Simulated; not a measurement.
# Tc of Al (Fm-3m) from its phonons

Aim: the phonon-mediated transition temperature of Al (Fm-3m) at ambient pressure, over a range of μ*. The cell shown first is a relaxed one, from steps not shown here.

Main program and level: unnamed code; DFT PBE, scalar-relativistic, plane waves, PAW; PAW set soft_1.

Experimental background.

For Al (bulk Al, determined independently), “Electronic transport properties of topological insulator films and low dimensional superconductors” (2013, arxiv:1310.7405) quotes earlier work: superconducting transition temperature (bulk Tc) 1.2 K.

Most raw output is cut from this account.

## 1. The cell after earlier relaxation steps

Symmetry: Fm-3m, No. 225, cubic system. The conventional cell has a = 4.044 Å, b = 4.044 Å, c = 4.044 Å, α = 90.00°, β = 90.00°, γ = 90.00°. Nearest to Al lie 12 Al at 2.86 Å.

## 2. Coupling and resistivity: q 6×6×6, k 18×18×18, scattering 24×24×24

The run that gives the couplings also evaluates McMillan's and Allen and Dynes's formulas and, where asked, the Eliashberg equations, over a range of μ*.

Input file input.yaml:

```yaml
crystal:
  lattice:
    - [0.0, 2.0218963039, 2.0218963039]
    - [2.0218963039, 0.0, 2.0218963039]
    - [2.0218963039, 2.0218963039, 0.0]
  atoms:
    - { symbol: Al, position: [0.0, 0.0, 0.0] }
kpoints:
  mp_grid: { grid: [18, 18, 18] }
hamiltonian:
  xc: pbe
  pseudopotentials: { kind: paw, paw: { folder: soft_1 } }
scf:
  occupations: { method: methfessel_paxton, width: 0.2 }
output:
  eigenvalues: true
phonons:
  method: dfpt
  qmesh: [6, 6, 6]
  temperatures: { t_max: 1000, t_step: 50 }
  qpath:
    path:
      - [[0.0, 0.0, 0.0], [0.5, 0.0, 0.5], [0.625, 0.25, 0.625]]
      - [[0.375, 0.375, 0.75], [0.0, 0.0, 0.0], [0.5, 0.5, 0.5], [0.5, 0.25, 0.75], [0.5, 0.0, 0.5]]
    npoints: 6
  electrical_resistivity:
    mesh: [24, 24, 24]
    temperatures: [20.0, 50.0, 80.0, 100.0, 150.0, 200.0, 273.0, 300.0, 400.0, 500.0, 600.0, 800.0]
  superconductivity: { mesh: [24, 24, 24] }
```

Launch:

```bash
dft run input.yaml --threads 16 --pin off --max-ram 92160MiB --backend cuda --events-out ev --progress --plain --runs-dir out --max-vram 78GiB
```

Elapsed: 45 s, on 1 × NVIDIA GB200 with 16 threads of Arm Neoverse V2, shared host; peak memory 3.6 GiB.

Numbers from this step:

* volume per atom: 16.53 Å³/atom
* metallic on mesh: yes
* gap on the k-mesh: 0 eV
* zero-point energy: 0.03795 eV/cell
* share of imaginary modes in the plain interpolation between solved wavevectors: 0
* highest frequency, solved or plainly interpolated: 316 cm⁻¹
* Debye temperature (second moment): 396 K
* resistivity at 300 K: 2.507 μΩ cm
* coupling constant λ: 0.4395
* density of states at the Fermi level: 0.2033 states/eV a spin and cell
* log mean phonon energy ħω_log: 24.22 meV
* transport coupling constant λ_tr: 0.3595, 0.3595, 0.3595 (xx, yy, zz)
* Drude plasma energy: 12.54, 12.54, 12.54 eV (xx, yy, zz)
* resistivity times mean free path: 4.997, 4.997, 4.997 × 10⁻¹⁶ Ω m² (xx, yy, zz)
* second-moment phonon energy ħω₂: 27.63 meV
* coupling λ by branch: 0.0978, 0.131, 0.211 (branches by rank of frequency)

An empty cell: under 1 mK by a formula, or no transition down to the floor of the Eliashberg search. Transition temperatures:

```tsv
μ*	McMillan Tc (K)	Allen–Dynes Tc (K)	isotropic Fermi-surface Tc (K)	isotropic full bandwidth Tc (K)	anisotropic Fermi-surface Tc (K)	anisotropic full bandwidth Tc (K)	anisotropic narrow window Tc (K)
0.08	2.78	2.84	2.6	2.6	2.73	2.73	2.73
0.1	1.94	1.97	1.75	1.75	1.86	1.86	1.86
0.12	1.27	1.29	1.11	1.11	1.2	1.2	1.2
0.13	0.994	1.01	0.856	0.857	0.939	0.938	0.938
0.14	0.762	0.773	0.647	0.647	0.719	0.719	0.719
0.16	0.411	0.416	0.341	0.341	0.393	0.394	0.394
0.2	0.0717	0.0725	-	-	-	-	-
```

## 3. Electron–phonon run: q 6×6×6, k 24×24×24, scattering 32×32×32

The next rung changes the k mesh of the density and its response; the scattering mesh, which samples the Fermi surface.

Changes to input.yaml since step 2:

```diff
@@ -8,3 +8,3 @@
 kpoints:
-  mp_grid: { grid: [18, 18, 18] }
+  mp_grid: { grid: [24, 24, 24] }
 hamiltonian:
@@ -26,4 +26,4 @@
   electrical_resistivity:
-    mesh: [24, 24, 24]
+    mesh: [32, 32, 32]
     temperatures: [20.0, 50.0, 80.0, 100.0, 150.0, 200.0, 273.0, 300.0, 400.0, 500.0, 600.0, 800.0]
-  superconductivity: { mesh: [24, 24, 24] }
+  superconductivity: { mesh: [32, 32, 32] }
```

Run time: 79 s. Hardware: 1 × NVIDIA GB200 with 16 threads; peak memory 3.8 GiB; 13 min of CPU time.

This step gave:

```
zero-point energy                                 : 0.03807 eV/cell
highest frequency, solved or plainly interpolated : 316.8 cm⁻¹
Debye temperature (second moment)                 : 397 K
resistivity at 300 K                              : 2.51 μΩ cm
coupling constant λ                               : 0.4318
density of states at the Fermi level              : 0.2017 states/eV a spin and cell
log mean phonon energy ħω_log                     : 24.13 meV
transport coupling constant λ_tr                  : 0.3536, 0.3536, 0.3536 (xx, yy, zz)
Drude plasma energy                               : 12.42, 12.42, 12.42 eV (xx, yy, zz)
resistivity times mean free path                  : 5.076, 5.076, 5.076 × 10⁻¹⁶ Ω m² (xx, yy, zz)
second-moment phonon energy ħω₂                   : 27.64 meV
coupling λ by branch                              : 0.0954, 0.127, 0.209 (branches by rank of frequency)
```

An empty cell: under 1 mK by a formula, or no transition down to the floor of the Eliashberg search. Transition temperatures:

```tsv
μ*	McMillan Tc (K)	Allen–Dynes Tc (K)	isotropic Fermi-surface Tc (K)	isotropic full bandwidth Tc (K)	anisotropic Fermi-surface Tc (K)	anisotropic full bandwidth Tc (K)	anisotropic narrow window Tc (K)
0.08	2.57	2.62	2.4	2.4	2.52	2.52	2.52
0.1	1.77	1.8	1.59	1.59	1.7	1.7	1.7
0.12	1.14	1.15	0.99	0.99	1.08	1.08	1.08
0.13	0.883	0.896	0.757	0.757	0.835	0.836	0.836
0.14	0.668	0.678	0.565	0.565	0.633	0.634	0.634
0.16	0.349	0.354	0.289	0.289	0.338	0.338	0.338
0.2	0.0549	0.0556	-	-	-	-	-
```

For the log mean phonon energy ħω_log, step 2 gave 24.2 meV; this run, with k-mesh 24×24×24 and scattering mesh 32×32×32, gives 24.1 meV.

## 4. Electron–phonon run: q 8×8×8, k 24×24×24, scattering 44×44×44

The next rung changes the q mesh, which sets the reach of the force constants and couplings; the scattering mesh, which samples the Fermi surface.

Changes to input.yaml since step 3:

```diff
@@ -18,3 +18,3 @@
   method: dfpt
-  qmesh: [6, 6, 6]
+  qmesh: [8, 8, 8]
   temperatures: { t_max: 1000, t_step: 50 }
@@ -26,4 +26,4 @@
   electrical_resistivity:
-    mesh: [32, 32, 32]
+    mesh: [44, 44, 44]
     temperatures: [20.0, 50.0, 80.0, 100.0, 150.0, 200.0, 273.0, 300.0, 400.0, 500.0, 600.0, 800.0]
-  superconductivity: { mesh: [32, 32, 32] }
+  superconductivity: { mesh: [44, 44, 44] }
```

It took 4.4 min on 1 × NVIDIA GB200 with 16 threads; peak memory 12 GiB.

This step gave:

```yaml
zero_point_energy: 0.03802 eV/cell
resistivity_at_300_k: 2.5 μΩ cm
coupling_constant_lambda: 0.4358
density_of_states_at_the_fermi_level: 0.2027 states/eV a spin and cell
log_mean_phonon_energy_omega_log: 24.11 meV
transport_coupling_constant_lambda_tr: 0.356, 0.356, 0.356 (xx, yy, zz)
drude_plasma_energy: 12.5, 12.5, 12.5 eV (xx, yy, zz)
resistivity_times_mean_free_path: 5.018, 5.018, 5.018 × 10⁻¹⁶ Ω m² (xx, yy, zz)
second_moment_phonon_energy_omega: 27.63 meV
coupling_lambda_by_branch: 0.097, 0.128, 0.21 (branches by rank of frequency)
```

An empty cell: under 1 mK by a formula, or no transition down to the floor of the Eliashberg search. Transition temperatures:

```tsv
μ*	McMillan Tc (K)	Allen–Dynes Tc (K)	isotropic Fermi-surface Tc (K)	isotropic full bandwidth Tc (K)	anisotropic Fermi-surface Tc (K)	anisotropic full bandwidth Tc (K)	anisotropic narrow window Tc (K)
0.08	2.67	2.73	2.49	2.5	2.62	2.63	2.63
0.1	1.85	1.88	1.67	1.67	1.78	1.78	1.78
0.12	1.2	1.22	1.05	1.05	1.14	1.14	1.14
0.13	0.938	0.952	0.805	0.805	0.887	0.887	0.887
0.14	0.715	0.725	0.604	0.605	0.677	0.677	0.677
0.16	0.38	0.385	0.314	0.314	0.366	0.366	0.366
0.2	0.0631	0.0639	-	-	-	-	-
```

Table of Eliashberg function α²F by phonon energy; read off at these points:

```tsv
phonon energy (meV)	α²F	α²F tr
1.0	7.5e-5	0
2.0	0.00100	3.0e-4
3.0	0.00243	0.00120
4.0	0.00396	0.00250
5.0	0.00576	0.00418
6.0	0.00852	0.00631
7.0	0.0119	0.00884
8.0	0.0154	0.0120
9.0	0.0187	0.0154
10.0	0.0221	0.0190
11.0	0.0260	0.0234
12.0	0.0301	0.0280
13.0	0.0344	0.0327
14.0	0.0397	0.0384
15.0	0.0469	0.0464
16.0	0.0572	0.0581
17.0	0.0948	0.113
18.0	0.125	0.158
19.0	0.141	0.173
20.0	0.159	0.191
21.0	0.173	0.200
22.0	0.184	0.198
23.0	0.204	0.208
23.8	0.243	0.240
24.0	0.225	0.215
25.0	0.181	0.150
26.0	0.168	0.128
27.0	0.167	0.123
28.0	0.184	0.130
29.0	0.202	0.139
30.0	0.221	0.149
31.0	0.229	0.152
32.0	0.217	0.135
33.0	0.199	0.117
34.0	0.317	0.192
35.0	0.627	0.385
35.5	0.698	0.433
36.0	0.686	0.423
37.0	0.389	0.232
38.0	0.243	0.147
39.0	0.108	0.0655
```

Anisotropic full-bandwidth solution, weighted at the Fermi level. Gaps:

```tsv
mu*	T (K)	mean gap (meV)	5 % (meV)	95 % (meV)	mean Z
0.1	0.446	0.266	0.226	0.315	1.44
0.1	0.891	0.254	0.215	0.301	1.44
0.1	1.34	0.205	0.174	0.243	1.44
0.1	1.6	0.139	0.118	0.164	1.44
0.13	0.222	0.131	0.109	0.16	1.44
0.13	0.444	0.125	0.104	0.152	1.44
0.13	0.666	0.101	0.0842	0.123	1.44
0.13	0.799	0.0683	0.057	0.083	1.44
0.16	0.0915	0.0536	0.0435	0.0673	1.44
0.16	0.183	0.0511	0.0414	0.064	1.44
0.16	0.275	0.0411	0.0334	0.0515	1.44
0.16	0.329	0.0278	0.0226	0.0348	1.44
```

The dTc/da2F by phonon energy:

```tsv
phonon energy (meV)	dTc/da2F (K/meV)
1	-
2	5.08
3	4.27
4	3.69
5	3.27
6	2.94
7	2.67
8	2.44
9	2.26
10	2.10
11	1.96
12	1.84
13	1.73
14	1.63
15	1.54
16	1.47
17	1.39
18	1.33
19	1.27
20	1.22
21	1.16
22	1.12
23	1.08
24	1.03
25	0.999
26	0.963
27	0.930
28	0.898
29	0.869
30	0.841
31	0.815
32	0.790
33	0.767
34	0.744
35	0.724
36	0.703
37	0.684
38	0.665
39	0.648
```

Share of the Fermi-level states against lambda of a state:

```tsv
lambda of a state	share of the Fermi-level states
0.3420	7.0e-4
0.3510	0.0015
0.3600	0.0026
0.3700	0.016
0.3790	0.0695
0.3880	0.0929
0.3970	0.107
0.4070	0.0627
0.4160	0.0741
0.4250	0.105
0.4340	0.0627
0.4440	0.0647
0.4530	0.0457
0.4620	0.0466
0.4710	0.0391
0.4810	0.0422
0.4900	0.0327
0.4990	0.032
0.5080	0.0218
0.5180	0.0407
0.5270	0.0147
0.5360	0.0128
0.5450	0.0089
0.5550	0.0026
```

Twice the integral of α²F/ω over this curve gives λ = 0.44, half of it from below 27.2 meV. The most distinct maxima of the Eliashberg function α²F (α²F) lie at 23.8 and 35.5 meV, the highest at 35.5 meV.

## 5. Summary of results

```yaml
meshes: q 8×8×8, k 24×24×24, scattering 44×44×44
coupling_constant_lambda: 0.436
log_mean_phonon_energy_omega_log: 24.1 meV
allen_dynes_tc_at_mu_star_0p1: 1.88 K
allen_dynes_tc_at_mu_star_0p13: 0.952 K
anisotropic_eliashberg_tc_at_mu_star_0p1: 1.78 K
anisotropic_eliashberg_tc_at_mu_star_0p13: 0.887 K
```

**Reading.** In the last run (PBE, q 8×8×8, k 24×24×24, scattering 44×44×44), with λ = 0.44 and ħω_log = 24.1 meV, Tc at μ* = 0.13 is 0.94 K by McMillan's formula, 0.95 K by Allen and Dynes's and 0.89 K by the anisotropic Eliashberg equations. Allen and Dynes's formula meets the measured 1.2 K at μ* near 0.12. Raising μ* from 0.10 to 0.16 lowers the Allen–Dynes value from 1.9 to 0.39 K. The mean gap at a quarter of Tc gives 2Δ/k_B Tc = 3.43, against 3.53 in weak-coupling theory. The gap spreads from 0.11 to 0.16 meV over nine tenths of the Fermi surface. By the run's own test λ is not converged in the fine mesh: it moves by 4 % between the two finest, and by up to 10 % in the other runs. The run's transport test calls it not converged in the mesh; ρ(300 K) moves by 3 % in the component that moves most. λ of these runs moves by 4 to 10 % between their two finest meshes, and Tc by more, so small gaps between the runs or to the measured value rank nothing. Over the runs, λ takes the values 0.440, 0.432 and 0.436, in the order shown. μ* is a typed number, phonons are harmonic, and spin fluctuations are left out; at μ* = 0.13 McMillan's formula turns 1 % in λ into about 6.5 % in Tc.

Calculation against experiment:

```
                                                   quantity  measured  Allen–Dynes, PBE, q 6×6×6, fine 24×24×24  Eliashberg, PBE, q 6×6×6, fine 24×24×24  Allen–Dynes, PBE, q 6×6×6, fine 32×32×32  Eliashberg, PBE, q 6×6×6, fine 32×32×32  Allen–Dynes, PBE, q 8×8×8, fine 44×44×44  Eliashberg, PBE, q 8×8×8, fine 44×44×44
superconducting transition temperature (μ* = 0.13) (kelvin)       1.2                            1.01 (-15.8 %)                           0.94 (-21.8 %)                            0.90 (-25.3 %)                           0.84 (-30.3 %)                            0.95 (-20.7 %)                           0.89 (-26.1 %)
```

Measured values from arxiv:1310.7405 (2013).

Verdict: For the superconducting transition temperature, of the levels listed nearest comes Allen–Dynes, PBE, q 6×6×6, fine 24×24×24 (-15.8 %, fair agreement) and farthest Eliashberg, PBE, q 6×6×6, fine 32×32×32 (-30.3 %, a clear miss). Limits of convergence are named above.

[Logs are printed without paths, hosts, clocks, repeated set-up lines and the standing remarks that a program may print on its own settings, such as how far it seeks lower states.]

[Hosts, paths, dates, database ids (printed as entryN), source tags and the programs' standing remarks are cut or masked in the printed files.]
